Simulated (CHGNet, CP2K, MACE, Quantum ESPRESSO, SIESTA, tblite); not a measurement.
# Site energies of S in place of O in amorphous HfO2 at 8.35 g/cm^3 (84 atoms) across programs

Aim: compare the energies of S in place of O at unlike sites of amorphous HfO2 at 8.35 g/cm^3 (84 atoms), with plane waves as the reference.

The results are calculated values.

**1. The cell**

The cell holds 84 atoms (28 Hf and 56 O), with edges of 10.54, 10.54 and 10.54 Å. Recipe: 84 atoms (28 Zr, 56 O) placed at random at 4.89 g/cm³, melted at 5000 K for 10 ps at fixed volume with the Morse and Coulomb pair potential with partial charges (Pedone, Malavasi, Menziani, Cormack and Segre, J. Phys. Chem. B 110, 11780 (2006)). Quenched from 5000 K to 300 K at 50 K/ps and fixed volume, held 5 ps, then minimised at fixed cell. Then Zr was replaced by Hf at the same volume (the potential has no terms for Hf, so the cell is a start for a DFT relaxation). Then the atoms were relaxed with MACE MPA-0 medium in the fixed cell.

**2. The reference input**

Quantum ESPRESSO 7.5: Kohn-Sham DFT, PBE, SSSP efficiency 1.3.0 pseudopotentials, plane waves. Its input, pw.in, for the unchanged cell:

```
&control
  calculation = 'scf'
  pseudo_dir = './pseudo'
  outdir = './tmp'
  disk_io = 'none'
  tprnfor = .true.
  tstress = .true.
/
&system
  ibrav = 0
  nat = 84
  ntyp = 2
  ecutwfc = 60
  ecutrho = 480
  nosym = .true.
  occupations = 'smearing'
  smearing = 'fd'
  degauss = 0.003675
/
&electrons
  conv_thr = 4.2e-07
  electron_maxstep = 100
  mixing_beta = 0.4
  mixing_mode = 'plain'
  diagonalization = 'david'
/
ATOMIC_SPECIES
Hf 178.490 Hf.upf
O 15.999 O.upf
CELL_PARAMETERS angstrom
10.54360 0.00000 0.00000
0.00000 10.54360 0.00000
0.00000 0.00000 10.54360
ATOMIC_POSITIONS crystal
Hf 0.66058 0.27572 0.32712
Hf 0.97796 0.68865 0.91029
Hf 0.03056 0.07918 0.40877
Hf 0.73450 0.89186 0.32001
[... 78 atom lines left out ...]
O 0.38406 0.67794 0.26266
O 0.58005 0.57796 0.55702
K_POINTS gamma
```

```console
$ OMP_NUM_THREADS=1 mpirun -np 4 pw.x -in pw.in > output.txt
```

Elapsed: 3.8 min, on 4 MPI ranks of Arm Neoverse V1, shared host; peak memory 4 GiB; 15 min of CPU time.

It converged with an r.m.s. force component of 0.094 eV/Å and a pressure of -4.6 GPa.

**3. Programs and settings**

The levels share the cells and solve them as single points, though not every level runs every cell. CPU time is summed over a level's finished runs, on a host shared with the other runs, so it is rough; the force column is the median over cells of the r.m.s. difference of force components from the reference.

| level | basis or training data | k-points | runs finished | CPU time | peak memory (GiB) | force difference (meV/Å) |
| --- | --- | --- | --- | --- | --- | --- |
| QE, PBE | plane waves, SSSP efficiency, 60/480 Ry | Γ | 6 of 6 | 1.6 h | 4.0 | reference |
| CP2K double zeta, PBE | DZVP-UZH, GTH-PBE potentials, 600 Ry | Γ | 5 of 5 | - | - | 104 |
| SIESTA DZP, PBE | DZP orbitals, shift 0.01 Ry, mesh 500 Ry | Γ | 5 of 5 | - | - | 121 |
| tblite GFN1-xTB | tight binding with its own dispersion term | Γ | 5 of 5 | - | - | 272 |
| CHGNet r2SCAN | trained on r2SCAN plane-wave data | - | 6 of 6 | - | - | 177 |
| MACE MPA-0 medium | trained on PBE(+U) plane-wave data | - | 6 of 6 | - | - | 97 |

The reference's own r.m.s. force component runs from 94 to 115 meV/Å over these cells. MACE MPA-0 medium relaxed the atoms, so in the cells that it relaxed its own forces are small, and its entry isn't an independent test there.

**4. The sites**

Each changed cell was relaxed with MACE MPA-0 medium before the single points. Neighbours are the site's nearest atoms before the change.

| site | nearest atoms | their mean distance (Å) | atoms within 6 Å | largest move on relaxing (Å) | longest force left in the reference (eV/Å) |
| --- | --- | --- | --- | --- | --- |
| O49 | Hf3O | 2.33 | 63 | 0.67 | 0.45 |
| O47 | Hf3 | 2.12 | 69 | 0.71 | 0.39 |
| O72 | Hf3 | 2.15 | 65 | 0.45 | 0.46 |
| O73 | Hf3 | 2.12 | 64 | 1.04 | 0.40 |
| O34 | Hf2 | 1.95 | 64 | 0.85 | 0.43 |

**5. Site energies**

All changed cells hold the same atoms, so within one level their energies compare with no chemical potential. Energies in eV, less that of O49, the reference's cheapest site; the last column is the largest deviation from the reference once each row's mean is taken off.

| level | O49 | O47 | O72 | O73 | O34 | cheapest | largest deviation |
| --- | --- | --- | --- | --- | --- | --- | --- |
| QE, PBE | 0.00 | 0.30 | 0.63 | 1.07 | 1.35 | O49 | - |
| CP2K double zeta, PBE | 0.00 | 0.32 | 0.60 | 1.05 | 1.42 | O49 | 0.06 |
| SIESTA DZP, PBE | 0.00 | 0.23 | 0.67 | 1.09 | 1.04 | O49 | 0.23 |
| tblite GFN1-xTB | 0.00 | 0.42 | 0.13 | 0.30 | 1.26 | O49 | 0.52 |
| CHGNet r2SCAN | 0.00 | 0.39 | 0.52 | 0.76 | 0.93 | O49 | 0.27 |
| MACE MPA-0 medium | 0.00 | 0.16 | 0.65 | 1.00 | 1.12 | O49 | 0.14 |

**6. What came out**

In the reference the cheapest site is O49 (Hf3O) and the dearest O34 (Hf2), 1.3 eV higher. All 5 other levels pick the same cheapest site, and 3 give the whole order. CP2K double zeta, PBE follows the reference most closely (0.06 eV at worst) and tblite GFN1-xTB least (0.52 eV).

The other programs at PBE deviate by 0.23 eV at most, the learned potentials by 0.14 to 0.27 eV. The reference's gap of 3.82 eV in the unchanged cell becomes 3.30 eV (O49), 3.69 eV (O47), 3.67 eV (O72), 3.58 eV (O73) and 2.89 eV (O34).

Caveats: The geometries are those of MACE MPA-0 medium; forces of up to 0.46 eV/Å remain in the reference, so relaxing in DFT would lower the energies, by amounts that can differ from site to site. For MACE MPA-0 medium alone these are relaxed energies. Defects interact with their periodic images. Atoms moved by over 1 Å in some relaxations, so part of the differences can come from the host's rearranging. Only 5 of the 56 O sites are compared. Learned potentials don't solve for electrons, so the charge or spin state of a defect can't be set in them. The quench rate of 50 K/ps is many orders above laboratory rates, so the cell is likely richer in defects and strain than a real sample. The reference samples only Γ, in a cell whose shortest periodic width is 11 Å. Spin–orbit coupling is left out, which matters for the levels of the heavy elements. The reference isn't exact: its cutoffs and mesh weren't converged further here. SIESTA's automatically made basis is far from complete, and its potentials were converted by us (checked for H, C, O, Si, Ge and Ca alone). Where levels are smeared, the DFT runs use Fermi–Dirac occupations at 580 K (0.05 eV), and energies are free energies.

[Logs are printed without paths, hosts, clocks, repeated set-up lines and the standing remarks that a program may print on its own settings, such as how far it seeks lower states.]

[Hosts, paths, dates, database ids (printed as entryN), source tags and the programs' standing remarks are cut or masked in the printed files.]
